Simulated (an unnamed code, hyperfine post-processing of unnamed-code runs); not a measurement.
# Li2MnO3: paramagnetic NMR shifts, part 2 of 2

How far does Mn shift the 7Li and 17O resonances of Li2MnO3 at 340 K?

DFT, PBEsol+U, plane-wave PAW, default files, collinear spin, scalar-relativistic.

So far. Step 2 (All moments parallel): Spin density in the ac plane of the conventional cell at fractional y = 0.161, with atoms of Mn and O and Li within 0.2 Å of it.

## Step 3: Reversing single moments

Above the ordering point the moments are not free: their couplings set the Weiss constant, which scales every shift. Reversing one ion measures these couplings, and shows at once how much of each shift that ion sends.

File input.yaml:

```yaml
crystal:
  lattice:
    - [2.4583, -4.25325, 0.0]
    - [2.4583, 4.25325, 0.0]
    - [-1.6627116951, 0.0, 4.7278458846]
  atoms:
    - { symbol: Mn, position: [0.1670874965, 0.8329125035, 0.0], spin: -2.7 }
    - { symbol: Mn, position: [0.8329125035, 0.1670874965, 0.0], spin: 2.7 }
    - { symbol: O, position: [0.5753523834, 0.9320316281, 0.2241777842] }
    - { symbol: O, position: [0.0679683719, 0.4246476166, 0.7758222158] }
    - { symbol: O, position: [0.4246476166, 0.0679683719, 0.7758222158] }
    - { symbol: O, position: [0.9320316281, 0.5753523834, 0.2241777842] }
    - { symbol: O, position: [0.7800712054, 0.7800712054, 0.7725253302] }
    - { symbol: O, position: [0.2199287946, 0.2199287946, 0.2274746698] }
    - { symbol: Li, position: [0.661447519, 0.338552481, 0.5] }
    - { symbol: Li, position: [0.338552481, 0.661447519, 0.5] }
    - { symbol: Li, position: [0.0, 0.0, 0.5] }
    - { symbol: Li, position: [0.5, 0.5, 0.0] }
magnetization:
  spin_polarized: true
kpoints:
  mp_grid: { grid: [5, 5, 5] }
scf:
  lower_state_search: "off"
  occupations: { method: fermi_dirac, width: 0.02 }
hamiltonian:
  xc: pbesol
  hubbard: [{ species: Mn, l: d, u_eff: 3.9 }]
output:
  efg:
    contact_densities: true
    quadrupole_moments_barn: { Mn: 0.33, O: -0.02558, Li: -0.0401 }
  forces: false
```

Launch:

```bash
dft run input.yaml --threads 4 --pin off --max-ram 8192MiB --backend cpu --events-out ev --progress --plain --runs-dir out
```

Output:

```text
[a pick of lines, long numbers rounded; other set-up, energy and force rows are left out]
[...]
atom   1  Mn V_zz =    +0.551734   η = 0.3614   by run symmetry: allowed   C_q = +4.4025 MHz
[...]
atom   2  Mn V_zz =    +0.551748   η = 0.3614   by run symmetry: allowed   C_q = +4.4026 MHz
[...]
atom   3  O  V_zz =    -6.893278   η = 0.3880   by run symmetry: allowed   C_q = +4.2636 MHz
[...]
atom   4  O  V_zz =    -6.893278   η = 0.3880   by run symmetry: allowed   C_q = +4.2636 MHz
[...]
atom   5  O  V_zz =    -6.893282   η = 0.3880   by run symmetry: allowed   C_q = +4.2636 MHz
[...]
atom   6  O  V_zz =    -6.893282   η = 0.3880   by run symmetry: allowed   C_q = +4.2636 MHz
[...]
atom   7  O  V_zz =    -6.726536   η = 0.3525   by run symmetry: allowed   C_q = +4.1605 MHz
[...]
atom   8  O  V_zz =    -6.726536   η = 0.3525   by run symmetry: allowed   C_q = +4.1605 MHz
[...]
atom   9  Li V_zz =    +0.071924   η = 0.2314   by run symmetry: allowed   C_q = -0.0697 MHz
[...]
atom  10  Li V_zz =    +0.071930   η = 0.2316   by run symmetry: allowed   C_q = -0.0697 MHz
[...]
atom  11  Li V_zz =    -0.135247   η = 0.0588   by run symmetry: allowed   C_q = +0.1311 MHz
[...]
atom  12  Li V_zz =    -0.013025   η = 0.9422   by run symmetry: allowed   C_q = +0.0126 MHz
[...]
Occupation matrices written to <dir>
```

Run time: 21 s. Hardware: 4 threads of Arm Neoverse V1, shared host; peak memory 0.68 GiB.

The parallel state has -11918.5772 eV at zero smearing. Each flip reverses one ion with all its periodic images. It gives an energy and, by half the change of the contact field, the share of that set of ions in each shift at 340 K (ppm; atoms of one site can get unlike shares):

```csv
atom reversed,energy (eV),change (meV),Li(1),Li(2),Li(3),O(1),O(2)
Mn1,-11918.5524,24.8,375 / 485,453,889,629 / 885,494
```

In mean-field theory Θ = ΔE (S + 1) / (6 S k_B): Θ = 80 K. Couplings between an ion and its own images are missing, but in this cell they lie beyond the nearest magnetic neighbours. Θ = 0 is used for the shifts.

## Step 4: Cost against result

Spin transfer to the ligands hangs on how far the functional delocalises the open shell, so other levels show how much the fields depend on it.

Contact fields (T) with all moments parallel; times on 4 threads of Arm Neoverse V1, shared host. B3LYP ran on a 4×4×3 mesh, against 5×5×5 for the first row. Each level takes the cutoff that its files ask for.

```csv
level,moment (μB),time,Li(1),Li(2),Li(3),O(1),O(2)
PBEsol +U Mn 3.9 eV,6.00,16 s,0.261,0.275,0.540,0.460,0.300
r2SCAN,6.00,29 s,0.255,0.262,0.523,1.38,1.27
r2SCAN +U Mn 2 eV,6.00,30 s,0.222,0.232,0.479,1.03,0.931
B3LYP,6.00,60 s,0.244,0.250,0.504,0.839,0.728
```

## Step 5: Shifts at temperature

The shift is δ = B · g μB (S + 1) / (3 k_B (T − Θ)) with g = 2; at 340 K and Θ = 0 K one tesla gives 3293 ppm. The anisotropy is a sum over point dipoles on the Mn ions, scaled alike; on atoms bound to Mn, spin in their own p shell adds an anisotropy that this leaves out.

```csv
site,nucleus,δ_iso (ppm),with the calculated Θ,reduced anisotropy (ppm),asymmetry
Li(1),7Li,859,1120,1410,0.21
Li(2),7Li,906,1190,1530,0.62
Li(3),7Li,1780,2330,-2020,0.02
O(1),17O,1510,1980,-2530,0.43
O(2),17O,988,1290,-2460,0.49
```

The reduced anisotropy is δ_zz − δ_iso, with zz the principal value farthest from δ_iso. The Weiss constant adds its own doubt: exchange couplings from semilocal functionals with a U can miss even their sign, and a Θ lower by 100 K would lower every shift by 23 %.

7Li MAS at 11.7 T (193.6 MHz), 40 kHz, 340 K; contact and dipolar shift alone, no orbital or quadrupolar part; the isotropic lines and the strongest sidebands, 30 of 48 lines. NMR lines, with heights relative to the strongest:

```csv
position (ppm),label,intensity
-126.6,Li(2) -5,13
33.1,Li(1) -4,25
80.0,Li(2) -4,22
239.7,Li(1) -3,79
286.5,Li(2) -3,24
446.3,Li(1) -2,100
493.1,Li(2) -2,28
539.1,Li(3) -6,12
652.9,Li(1) -1,61
699.7,Li(2) -1,29
859.5,Li(1) centre,31
906.3,Li(2) centre,24
952.3,Li(3) -4,13
1066.1,Li(1) +1,35
1112.9,Li(2) +1,20
1272.7,Li(1) +2,36
1365.4,Li(3) -2,14
1479.3,Li(1) +3,25
1526.1,Li(2) +3,15
1572.0,Li(3) -1,16
1685.9,Li(1) +4,39
1732.7,Li(2) +4,15
1778.6,Li(3) centre,12
1892.4,Li(1) +5,28
1939.3,Li(2) +5,16
2099.0,Li(1) +6,16
2191.8,Li(3) +2,24
2398.4,Li(3) +3,35
2605.0,Li(3) +4,42
2811.6,Li(3) +5,19
```

17O MAS at 11.7 T (67.6 MHz), 40 kHz, 340 K; contact and dipolar shift alone, no orbital or quadrupolar part; lines under 1.5 % of the strongest are left out. NMR lines, with heights relative to the strongest:

```csv
position (ppm),label,intensity
-1972.4,O(2) -5,1.6
-1446.5,O(1) -5,3.7
-1380.3,O(2) -4,5.6
-854.4,O(1) -4,13
-788.3,O(2) -3,14
-262.3,O(1) -3,29
-196.2,O(2) -2,24
329.7,O(1) -2,49
395.9,O(2) -1,18
921.8,O(1) -1,30
988.0,O(2) centre,28
1513.9,O(1) centre,54
1580.1,O(2) +1,50
2106.0,O(1) +1,100
2172.1,O(2) +2,28
2698.1,O(1) +2,60
2764.2,O(2) +3,8.5
3290.1,O(1) +3,17
3356.3,O(2) +4,2.1
3882.2,O(1) +4,4.1
```

## Step 6: Outcome

| Quantity | Value |
| --- | --- |
| spin of Mn | 1.50 |
| Weiss constant, mean field (rough, not used) | 80 K |
| 7Li contact shift at 340 K, Θ = 0 K | 859, 906, 1780 ppm |
| 17O contact shift at 340 K, Θ = 0 K | 1510, 988 ppm |

In words: At 340 K the Mn moments shift 7Li on Li(1) by 859 ppm, 7Li on Li(2) by 906 ppm, 7Li on Li(3) by 1780 ppm, 17O on O(1) by 1510 ppm and 17O on O(2) by 988 ppm, scaled with a pure Curie law. No measured Weiss constant is at hand, and the one from single flips is too rough to scale with, so the shifts are given for a pure Curie law; each 30 K of Θ would move them by about 9 %. The calculated Θ of 80 K would multiply them by 1.31. Over the levels shown that keep the moment, the field at Li(1) runs from 0.222 T (r2SCAN +U Mn 2 eV) to 0.261 T (PBEsol +U Mn 3.9 eV). 2 further runs of this session (trial settings, or flips that did not finish) are not shown. All this holds only well above the ordering temperature and the strongest exchange, neither of which is computed. The orbital (chemical) shift and the pseudocontact shift from g anisotropy are not included. For anions bound to the magnetic ion the point-dipole anisotropy lacks the spin in their own p orbitals, and their lines are broad and relax fast. On O(1) and O(2) total and valence fields differ by over a quarter of the total (by up to 1.5 times the total); that core part hangs on the functional and on the program's treatment of the cores, and where it exceeds the total neither size nor sign of the shift is settled. The dipole sum is for a spherical crystallite; bulk susceptibility, which broadens real lines, and quadrupolar couplings are left out.

[Logs are printed without paths, hosts, clocks, repeated set-up lines and the standing remarks that a program may print on its own settings, such as how far it seeks lower states.]

[Hosts, paths, dates, database ids (printed as entryN), source tags and the programs' standing remarks are cut or masked in the printed files.]
